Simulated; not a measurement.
# Bands by layer and vacuum level of monolayer Tl2Cl3, part 3 of 4

How far below the vacuum do the levels of monolayer Tl2Cl3 lie, and where along the normal do they sit?

DFT, r2SCAN, plane-wave PAW, default files, scalar-relativistic (the session's first sound run).

So far, work function, upper face (eV): step 3 (relaxation) 6.78.

## 4. Bands by layer (continued)

A(k,E), top over k along the path and E. Zero: Fermi level.

Ten even steps from '_' (0.01 eV⁻¹) to '@' (4.24 eV⁻¹), each cell a mean:
```
__________________................__________________________
____________________________________________________________
____________________________________________________________
____________________________________________________________
____________________________________________________________
____________________________________________________________
..........______________________________....::::::::::::....
==--------------::....______......::----::............::--==
______......::--====----------====----::::::::::::::::..____
____................::--------::........................____
##******++++++++****##%%%%%%##************++++++++++******##
::--==++**####%%@@@@@@@@%%@@@@@@@@%%%%######%%%%##**++==--::
++++============--::..........::------::::::::::::--====++++
----------::....__________________....::::::::::::::--------
______________________......__________________....__________
______________....::::::::::::::::......____________________
....::::----====--::::......::::------::::::::::::::::::....
------::::..________________________....::::::::::::::------
____________________________________________________________
____________________________________________________________
____________________________________________________________
____________________________________________________________
```
Columns: k along the path (Å⁻¹) from 0 to 2.16; rows upwards: E (eV) from -7.7 to 3.7.

A(k,E), middle over k along the path and E. Zero: Fermi level.

Ten even steps from '0' (0.01 eV⁻¹) to '9' (3.13 eV⁻¹), each cell a mean:
```
000000001332223320000000000000
000000000001210000000000000000
000000000000000000000000000000
000000000000000000000000000000
000000000000000000000000000000
000000000000000000000000000000
111110000000000000001122222211
333333321110000111222110011233
000011122222222222211111111000
000000011111111111100111100000
544444444443334455554444444445
222345566899999865555566544322
766667899989999999865444456667
677765321111111112356777766666
111100000001110000001122211111
000000012332223321100000000000
111223444322222234321111111111
433322100000000000123322233334
000000000000000000000000000000
000000000000000000000000000000
000000000000000000000000000000
000000000000000000000000000000
```
Columns: k along the path (Å⁻¹) from 0 to 2.16; rows upwards: E (eV) from -7.7 to 3.7.

Peaks of A(k,E) at the labelled points: for each region the eleven nearest the zero at most, each over 6 % of that point's highest, and the highest may be left out; weight and spread sum the levels within three half widths or 0.3 eV, so near peaks share levels. Peaks of the spectral function, the first 40 of 63 rows:

| point | weight on | E (eV) | A (1/eV) | weight near the peak | rms spread of levels (eV) |
| --- | --- | --- | --- | --- | --- |
| K | total | -5.26 | 8.598 | 4 | 0 |
| K | total | -3.38 | 5.744 | 6 | 0.184 |
| K | total | -3 | 10.1 | 8 | 0.25 |
| K | total | -2.72 | 6.571 | 6 | 0.147 |
| K | total | -1.84 | 13.08 | 6 | 0.005 |
| K | total | -0.02 | 8.622 | 4 | 0 |
| K | top | -5.26 | 3.102 | 1.444 | 0 |
| K | top | -3.38 | 1.811 | 1.609 | 0.192 |
| K | top | -3 | 2.709 | 2.593 | 0.274 |
| K | top | -2.7 | 2.717 | 1.944 | 0.156 |
| K | top | -1.84 | 5.181 | 2.384 | 0.005 |
| K | top | -0.02 | 3.163 | 1.467 | 0 |
| K | middle | -5.26 | 2.389 | 1.109 | 0 |
| K | middle | -3.36 | 2.126 | 2.78 | 0.17 |
| K | middle | -3 | 4.675 | 2.811 | 0.174 |
| K | middle | -1.84 | 2.713 | 1.229 | 0.005 |
| K | middle | -0.02 | 2.293 | 1.065 | 0 |
| Γ | total | -4.7 | 4.614 | 2 | 0 |
| Γ | total | -4.1 | 4.692 | 2 | 0 |
| Γ | total | -2.52 | 10.18 | 4 | 0 |
| Γ | total | -2.02 | 18.46 | 10 | 0.129 |
| Γ | total | -1.1 | 5.374 | 2 | 0 |
| Γ | total | -0.6 | 4.937 | 2 | 0 |
| Γ | total | 3.24 | 4.281 | 2 | 0 |
| Γ | top | -4.7 | 1.538 | 0.661 | 0 |
| Γ | top | -4.1 | 1.787 | 0.775 | 0 |
| Γ | top | -2.02 | 8.64 | 4.641 | 0.117 |
| Γ | top | -1.1 | 2.448 | 0.953 | 0 |
| Γ | top | -0.6 | 1.762 | 0.689 | 0 |
| Γ | top | 3.24 | 1.207 | 0.562 | 0 |
| Γ | middle | -4.7 | 1.533 | 0.676 | 0 |
| Γ | middle | -4.1 | 1.115 | 0.449 | 0 |
| Γ | middle | -2.52 | 7.767 | 3.618 | 0 |
| Γ | middle | -1.7 | 1.575 | 0.717 | 0.123 |
| Γ | middle | -1.08 | 0.479 | 0.095 | 0 |
| Γ | middle | -0.6 | 1.411 | 0.621 | 0 |
| Γ | middle | 3.24 | 1.865 | 0.874 | 0 |
| M | total | -5.54 | 4.491 | 2 | 0 |
| M | total | -4.8 | 4.58 | 2 | 0 |
| M | total | -3.5 | 5.082 | 4 | 0.209 |

The DOS has structure finer than the step of the table below, so its rows give means over 1 eV, whole bins alone (the curve runs from -17.0 to 8.07 eV). Peaks (eV: height): total -14.5: 13.7, -10.2: 59.8, -2.0: 11.6; Tl 5d -10.2: 59.2; Cl 3p -4.8: 2.05, -3.0: 5.75, -2.0: 10.9, -0.5: 3.22; Tl 6s -4.8: 3.00, -0.5: 2.05, 0.1: 1.31; Tl 6p -3.0: 0.963, 4.2: 1.99, 5.5: 4.42, 6.8: 5.28.

DOS against E, zero at the Fermi level; means over each step; values in states/eV/cell:

| E (eV) | total | Tl 5d | Cl 3p | Tl 6s | Tl 6p | Cl 3s |
| --- | --- | --- | --- | --- | --- | --- |
| -16 | 2.1e-4 | 0 | 0 | 8.1e-6 | 1.5e-5 | 1.9e-4 |
| -15 | 4.71 | 0.0657 | 0.00295 | 0.0561 | 0.350 | 4.23 |
| -14 | 1.29 | 0.0244 | 8.6e-4 | 0.0121 | 0.0875 | 1.16 |
| -13 | 0 | 0 | 0 | 0 | 0 | 0 |
| -12 | 0 | 0 | 0 | 0 | 0 | 0 |
| -11 | 0.886 | 0.876 | 0.00751 | 1.2e-4 | 4.1e-4 | 8.9e-4 |
| -10 | 19.1 | 18.9 | 0.116 | 0.00344 | 0.0111 | 0.0829 |
| -9 | 0 | 0 | 0 | 0 | 0 | 0 |
| -8 | 0 | 0 | 0 | 0 | 0 | 0 |
| -7 | 0 | 0 | 0 | 0 | 0 | 0 |
| -6 | 0.261 | 0.00126 | 0.109 | 0.145 | 0.00388 | 0.00195 |
| -5 | 3.53 | 0.0124 | 1.38 | 1.98 | 0.0826 | 0.0660 |
| -4 | 0.446 | 9.2e-4 | 0.245 | 0.128 | 0.0560 | 0.0144 |
| -3 | 4.97 | 0.0245 | 4.19 | 0.0533 | 0.675 | 0.0169 |
| -2 | 8.69 | 0.0775 | 8.20 | 0.0374 | 0.334 | 0.0191 |
| -1 | 1.38 | 0.00433 | 0.869 | 0.450 | 0.0399 | 0.0100 |
| 0 | 2.71 | 0.00541 | 1.59 | 1.02 | 0.0548 | 0.0160 |
| 1 | 0.00345 | 0 | 0.00200 | 0.00138 | 3.9e-5 | 0 |
| 2 | 0 | 0 | 0 | 0 | 0 | 0 |
| 3 | 0.106 | 0 | 0.00417 | 0.00226 | 0.0849 | 0.00744 |
| 4 | 1.35 | 0.00113 | 0.0793 | 0.0223 | 1.08 | 0.0997 |
| 5 | 2.85 | 0.00155 | 0.212 | 0.0316 | 2.33 | 0.129 |
| 6 | 4.00 | 0.00153 | 0.432 | 0.0266 | 3.18 | 0.0898 |
| 7 | 4.72 | 7.6e-4 | 0.447 | 0.00450 | 2.93 | 0.0210 |

Sums over each group's atoms; a table of it gives point samples, which can step over narrow peaks. DOS of the group against E, zero at the Fermi level; 7 of 12 lines; values in states/eV:

| E (eV) | layer 2: Tl 5d | other layers: Tl 5d | layer 1: Cl 3p | other layers: Cl 3p | layer 3: Cl 3p | layer 2: Tl 6s | other layers: Tl 6s |
| --- | --- | --- | --- | --- | --- | --- | --- |
| -12 | 0 | 0 | 0 | 0 | 0 | 0 | 0 |
| -10 | 5.41 | 5.41 | 0.0199 | 0.0199 | 0.0173 | 0.00119 | 0.00119 |
| -8 | 0 | 0 | 0 | 0 | 0 | 0 | 0 |
| -6 | 0 | 0 | 2.7e-5 | 2.7e-5 | 6.5e-5 | 7.8e-5 | 7.8e-5 |
| -4 | 0 | 0 | 0.00840 | 0.00840 | 0.00307 | 0.0247 | 0.0247 |
| -2 | 0.0582 | 0.0582 | 4.14 | 4.14 | 2.34 | 0.0185 | 0.0185 |
| 0 | 0.00208 | 0.00208 | 0.590 | 0.590 | 0.565 | 0.560 | 0.560 |
| 2 | 0 | 0 | 0 | 0 | 0 | 0 | 0 |
| 4 | 7.4e-4 | 7.4e-4 | 0.0404 | 0.0404 | 0.0190 | 0.0154 | 0.0154 |
| 6 | 6.0e-4 | 6.0e-4 | 0.124 | 0.124 | 0.128 | 0.0133 | 0.0133 |
| 8 | 3.3e-5 | 3.3e-5 | 0.00499 | 0.00499 | 0.00350 | 0.00131 | 0.00131 |

This run's widths, added to any smearing of the DOS itself: Gaussian 0.35 eV, Lorentzian 0.2 eV plus 0.05 an eV of depth. Intensity against binding energy, zero at the Fermi level; values in % of the maximum within 13 eV:

| binding energy (eV) | 21.2 eV | 40.8 eV | 1486.7 eV | 5950 eV |
| --- | --- | --- | --- | --- |
| -1 | 1.25 | 0.147 | 0.240 | 0.213 |
| 0 | 12.5 | 0.373 | 1.45 | 1.50 |
| 1 | 14.6 | 0.461 | 1.47 | 1.17 |
| 2 | 99.4 | 2.25 | 7.30 | 2.79 |
| 3 | 52.0 | 1.28 | 4.09 | 2.04 |
| 4 | 8.20 | 0.561 | 1.26 | 1.23 |
| 5 | 16.4 | 0.915 | 3.16 | 4.28 |
| 6 | 3.14 | 0.918 | 1.32 | 1.47 |
| 7 | 0.854 | 1.47 | 1.58 | 1.60 |
| 8 | 0.463 | 3.01 | 3.09 | 3.09 |
| 9 | 0.302 | 9.53 | 9.60 | 9.60 |
| 10 | - | 78.0 | 78.0 | 78.0 |
| 11 | - | 26.6 | 26.7 | 26.7 |
| 12 | - | 5.17 | 5.44 | 5.41 |
| 13 | - | 2.19 | 2.87 | 2.79 |
| 14 | - | 1.73 | 4.98 | 4.59 |
| 15 | - | 1.73 | 7.71 | 7.02 |
| 16 | - | 0.674 | 1.87 | 1.74 |
| 17 | - | 0.408 | 0.791 | 0.746 |

Maxima picked by a test of local sharpness, so broad peaks and shoulders can be missing; peaks within 0.45 eV of a curve's cut are left out. Valence peaks, by row:

| photon energy (eV) | binding energy (eV) | height (% of the maximum within 13 eV) | main shell | its share (%) |
| --- | --- | --- | --- | --- |
| 21.2 | 4.9 | 16.67 | Cl 3p | 90.13 |
| 21.2 | 2 | 100 | Cl 3p | 99.03 |
| 21.2 | 0.45 | 28.13 | Cl 3p | 95.15 |
| 40.8 | 10.25 | 100 | Tl 5d | 99.95 |
| 1487 | 14.65 | 9.301 | Cl 3s | 86.19 |
| 1487 | 10.25 | 100 | Tl 5d | 99.62 |
| 1487 | 2.05 | 7.343 | Cl 3p | 85.8 |
| 5950 | 14.65 | 8.459 | Cl 3s | 83.08 |
| 5950 | 10.25 | 100 | Tl 5d | 99.7 |
| 5950 | 4.95 | 4.324 | Tl 6s | 75.12 |

From the Fermi level. The planar mean, electrostatic potential by z:

| z (Å) | planar mean, electrostatic potential (eV) |
| --- | --- |
| 0 | 6.78 |
| 1 | 6.78 |
| 2 | 6.78 |
| 3 | 6.78 |
| 4 | 6.78 |
| 5 | 6.78 |
| 6 | 6.70 |
| 7 | 4.27 |
| 8 | -2.64 |
| 9 | -3.42 |
| 10 | 0.804 |
| 11 | -0.0499 |
| 12 | -2.90 |
| 13 | -3.15 |
| 14 | 2.71 |
| 15 | 6.63 |
| 16 | 6.78 |
| 17 | 6.78 |
| 18 | 6.78 |
| 19 | 6.78 |
| 20 | 6.78 |
| 21 | 6.78 |

The intensity has structure finer than the step of the table below, so its rows give means over 1 eV, whole bins alone (the curve runs from -17.0 to 1.38 eV). Peaks (eV: height): Cl K-beta -2.0: 99.7; Cl K-beta, E along x -2.2: 93.3; Cl K-beta, E along y -2.2: 93.3; Cl K-beta, E along z -1.8: 132; Cl L2,3 -14.6: 99.7.

Shapes are the site's partial DOS without matrix elements, which overweights lines from ligand s bands. Table of intensity by emission energy less the core level's binding energy, zero at the Fermi level; means over each step; values in % of the unpolarised maximum:

| emission energy less the core level's binding energy (eV) | Cl K-beta | Cl K-beta, E along x | Cl K-beta, E along y | Cl K-beta, E along z | Cl L2,3 |
| --- | --- | --- | --- | --- | --- |
| -16 | 0.202 | 0.202 | 0.202 | 0.201 | 15.9 |
| -15 | 0.253 | 0.249 | 0.249 | 0.260 | 74.9 |
| -14 | 0.299 | 0.298 | 0.298 | 0.298 | 46.1 |
| -13 | 0.364 | 0.375 | 0.375 | 0.341 | 8.33 |
| -12 | 0.511 | 0.540 | 0.540 | 0.451 | 3.19 |
| -11 | 1.00 | 1.11 | 1.11 | 0.784 | 2.13 |
| -10 | 1.46 | 1.61 | 1.61 | 1.15 | 2.56 |
| -9 | 1.10 | 1.17 | 1.17 | 0.962 | 0.906 |
| -8 | 1.40 | 1.50 | 1.50 | 1.22 | 0.561 |
| -7 | 2.42 | 2.66 | 2.66 | 1.94 | 0.431 |
| -6 | 6.92 | 8.17 | 8.17 | 4.41 | 0.523 |
| -5 | 16.6 | 18.5 | 18.5 | 12.7 | 1.78 |
| -4 | 20.7 | 21.8 | 21.8 | 18.6 | 0.859 |
| -3 | 60.3 | 67.2 | 67.2 | 46.4 | 0.701 |
| -2 | 88.7 | 77.3 | 77.3 | 111 | 0.685 |
| -1 | 35.3 | 27.7 | 27.7 | 50.3 | 0.459 |
| 0 | 18.3 | 17.9 | 17.9 | 17.9 | 0.474 |

Shapes are the site's partial DOS without matrix elements, which overweights lines from ligand s bands. Emission peaks, by row:

| line | energy (eV) | height (%) |
| --- | --- | --- |
| Cl K-beta | -4.85 | 18.11 |
| Cl K-beta | -2.05 | 100 |
| Cl K-beta | -0.55 | 30.06 |
| Cl K-beta, E along x | -5 | 20.06 |
| Cl K-beta, E along x | -2.25 | 93.41 |
| Cl K-beta, E along x | -0.5 | 28.34 |
| Cl K-beta, E along y | -5 | 20.06 |
| Cl K-beta, E along y | -2.25 | 93.41 |
| Cl K-beta, E along y | -0.5 | 28.34 |
| Cl K-beta, E along z | -4.65 | 15.68 |
| Cl K-beta, E along z | -1.85 | 132.5 |
| Cl L2,3 | -14.65 | 100 |

Broadened DOS, unweighted empty DOS against E, zero at the Fermi level; read off at these points:

E (eV), broadened DOS, unweighted empty DOS (states/eV/cell) and a bar:
```
    -0.93       0.00 
    -0.72       0.00 
    -0.42       0.08 
    -0.23       0.45 ##
    -0.03       1.23 ######
     0.17       1.62 ########
     0.47       0.66 ###
     0.68       0.15 #
     0.88       0.02 
     1.07       0.00 
     1.38       0.00 
     1.57       0.00 
     1.77       0.00 
     2.08       0.00 
     2.27       0.00 
     2.48       0.00 
     2.67       0.00 
     2.98       0.05 
     3.17       0.16 #
     3.38       0.33 ##
     3.58       0.54 ###
     3.88       1.21 ######
     4.08       1.72 #########
     4.28       1.86 #########
     4.47       1.90 ##########
     4.78       2.23 ###########
     4.97       2.53 #############
     5.17       3.14 ################
     5.47       4.14 #####################
     5.67       3.92 ####################
     5.88       3.50 ##################
     6.08       3.72 ###################
     6.38       4.81 ########################
     6.58       5.58 ############################
     6.78       5.99 ##############################
     6.97       5.36 ###########################
     7.28       3.25 ################
     7.47       2.56 #############
```

The spectra weight each projected shell by its atomic cross section (Dirac–Hartree–Slater) and angular factor, for unpolarised light with the analyser at 60° from the beam. Broadening, on top of any smearing of the DOS itself: a Gaussian of 0.35 eV and a Lorentzian of 0.2 eV plus 0.05 times the binding energy (full widths), Fermi edge at 300 K. Each atom is damped by exp[−depth/(λ cos θ)], θ = 0° from the normal, λ from the universal curve. Curves are cut 10 eV under the photon energy, above any shell that the free atom's threshold puts out of reach, or at the lower edge of the window: 9.2 eV at 21.2 eV, 17.1 eV at 40.8 eV, 17.1 eV at 1486.7 eV and 17.1 eV at 5950 eV. Dipole terms alone, which is rough above 3 keV; no background, satellites or final-state effects.

How the area divides among the shells (%):

| shell | 21.2 eV | 40.8 eV | 1486.7 eV | 5950 eV |
| --- | --- | --- | --- | --- |
| Cl 3s | 0.0 | 1.2 | 9.1 | 8.3 |
| Cl 3p | 96.9 | 2.0 | 7.7 | 2.0 |
| Tl 6s | 1.5 | 0.1 | 1.9 | 4.5 |
| Tl 6p | 1.6 | 0.2 | 0.4 | 0.9 |
| Tl 5d | 0.0 | 96.4 | 81.0 | 84.4 |

Cross sections used, in Mb an electron:

| shell | 21.2 eV | 40.8 eV | 1486.7 eV | 5950 eV |
| --- | --- | --- | --- | --- |
| Cl 3s | - | 0.19 | 0.0012 | 4.5e-5 |
| Cl 3p | 2.7 | 0.12 | 3.8e-4 | 4.0e-6 |
| Tl 6s | 0.21 | 0.022 | 4.1e-4 | 3.9e-5 |
| Tl 6p | 0.60 | 0.11 | 1.9e-4 | 1.6e-5 |
| Tl 5d | - | 4.7 | 0.0032 | 1.3e-4 |

Regions along c: top from 11.6 to 17.4 Å, middle from 9.6 to 11.6 Å.

States with weight above 0.08 nearest the zero at K of the zone, within the window kept, -5.5 to 3.9 eV (levels that the program groups as degenerate share a row):

| E (eV) | weight, total | weight, top | weight, middle | spin |
| --- | --- | --- | --- | --- |
| -3.00 | 2.00 | 0.48 | 1.04 | down |
| -3.00 | 2.00 | 0.48 | 1.04 | up |
| -2.69 | 1.00 | 0.49 | 0.01 | down |
| -2.69 | 1.00 | 0.49 | 0.01 | up |
| -1.85 | 2.00 | 0.89 | 0.22 | down |
| -1.85 | 2.00 | 0.89 | 0.22 | up |
| -1.84 | 1.00 | 0.30 | 0.39 | down |
| -1.84 | 1.00 | 0.30 | 0.39 | up |
| -0.02 | 2.00 | 0.73 | 0.53 | down |
| -0.02 | 2.00 | 0.73 | 0.53 | up |

States with weight above 0.08 nearest the zero at Γ of the zone, within the window kept, -5.5 to 3.9 eV (levels that the program groups as degenerate share a row):

| E (eV) | weight, total | weight, top | weight, middle | spin |
| --- | --- | --- | --- | --- |
| -2.04 | 2.00 | 0.99 | 0.01 | down |
| -2.04 | 2.00 | 0.99 | 0.01 | up |
| -2.01 | 2.00 | 0.97 | 0.06 | down |
| -2.01 | 2.00 | 0.97 | 0.06 | up |
| -1.70 | 1.00 | 0.35 | 0.29 | down |
| -1.70 | 1.00 | 0.35 | 0.29 | up |
| -1.09 | 1.00 | 0.48 | 0.05 | down |
| -1.09 | 1.00 | 0.48 | 0.05 | up |
| -0.59 | 1.00 | 0.34 | 0.31 | down |
| -0.59 | 1.00 | 0.34 | 0.31 | up |

States with weight above 0.08 nearest the zero at M of the zone, within the window kept, -5.5 to 3.9 eV (levels that the program groups as degenerate share a row):

| E (eV) | weight, total | weight, top | weight, middle | spin |
| --- | --- | --- | --- | --- |
| -2.13 | 1.00 | 0.49 | 0.02 | down |
| -2.13 | 1.00 | 0.49 | 0.02 | up |
| -1.92 | 1.00 | 0.34 | 0.32 | down |
| -1.92 | 1.00 | 0.34 | 0.32 | up |
| -1.67 | 1.00 | 0.41 | 0.18 | down |
| -1.67 | 1.00 | 0.41 | 0.18 | up |
| -0.74 | 1.00 | 0.42 | 0.16 | down |
| -0.74 | 1.00 | 0.42 | 0.16 | up |
| 0.23 | 1.00 | 0.35 | 0.30 | down |
| 0.23 | 1.00 | 0.35 | 0.30 | up |

The largest force component on a free atom is 0.029 eV/Å, so the atoms are at rest for these settings too. The starting moments died away, so the state found is non-magnetic. At the Fermi level the DOS is 2.86 states/eV a cell, and on the broadened curves Cl 3p holds 59 % of the total there.

The run (SCF, states at listed k-points, fields at the nuclei and DOS, r2SCAN, spin-polarised, Tl2Cl3, 5 atoms, k-mesh 12×12×1, cutoff 500 eV) took 59 s on 4 threads of Arm Neoverse V2, shared host.

(Part 3 of 4 ends here.)

[Logs are printed without paths, hosts, clocks, repeated set-up lines and the standing remarks that a program may print on its own settings, such as how far it seeks lower states.]

[Hosts, paths, dates, database ids (printed as entryN), source tags and the programs' standing remarks are cut or masked in the printed files.]

[Maps of the electrostatic potential energy from the program leave out the sawtooth potential of an applied field or a dipole correction, so their vacuum need not be flat; work functions include it.]
